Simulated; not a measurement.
MgAu (Pm-3m): relaxing the cell for a phonon run. It takes space group Pm-3m (No. 221, cubic). The conventional cell has a = 3.257 Å, b = 3.257 Å, c = 3.257 Å, α = 90.00°, β = 90.00°, γ = 90.00°. Mg has 8 Au at 2.82 Å nearest. Au has 8 Mg at 2.82 Å nearest. Farther neighbours are not listed. The calculation used DFT PBEsol, scalar-relativistic, plane waves, PAW; PAW set soft_1, with cutoff 420 eV, 16×16×16 k-mesh, Methfessel-Paxton occupations, smearing width 0.2 eV, PAW set soft 1 in one of its runs. The space group after relaxation (within 0.01 Å) is Pm-3m and the lattice constant a is 3.257 Å. The lattice constant b is 3.257 Å. The lattice constant c is 3.257 Å. The volume per atom is 17.3 Å³. It took 3 runs, 12 s in all on 4 threads of Arm Neoverse V1, shared host (the runs of this entry). The forces vanish by symmetry and the pressure is 0.000 GPa, within the tolerances set. The cell now holds 17.28 Å³/atom. The relaxation keeps the symmetry of its start, so it says nothing on stability against lower symmetry. The database entry behind the starting cell differs from later determinations by our own check (0.1 to 0.3 % short, probably kX units). The runs are without spin polarisation, although the cell has an odd electron count. Spin-orbit coupling is left out, which can matter for the heavy elements here. The PAW files were made for PBE and serve the other functionals too.

```xyz
2
Lattice="3.2574 0.0000 0.0000 0.0000 3.2574 0.0000 0.0000 0.0000 3.2574" Properties=species:S:1:pos:R:3 pbc="T T T"
Mg    1.6287    1.6287    1.6287
Au    0.0000    0.0000    0.0000
```

[Logs are printed without paths, hosts, clocks, repeated set-up lines and the standing remarks that a program may print on its own settings, such as how far it seeks lower states.]

[Hosts, paths, dates, database ids (printed as entryN), source tags and the programs' standing remarks are cut or masked in the printed files.]
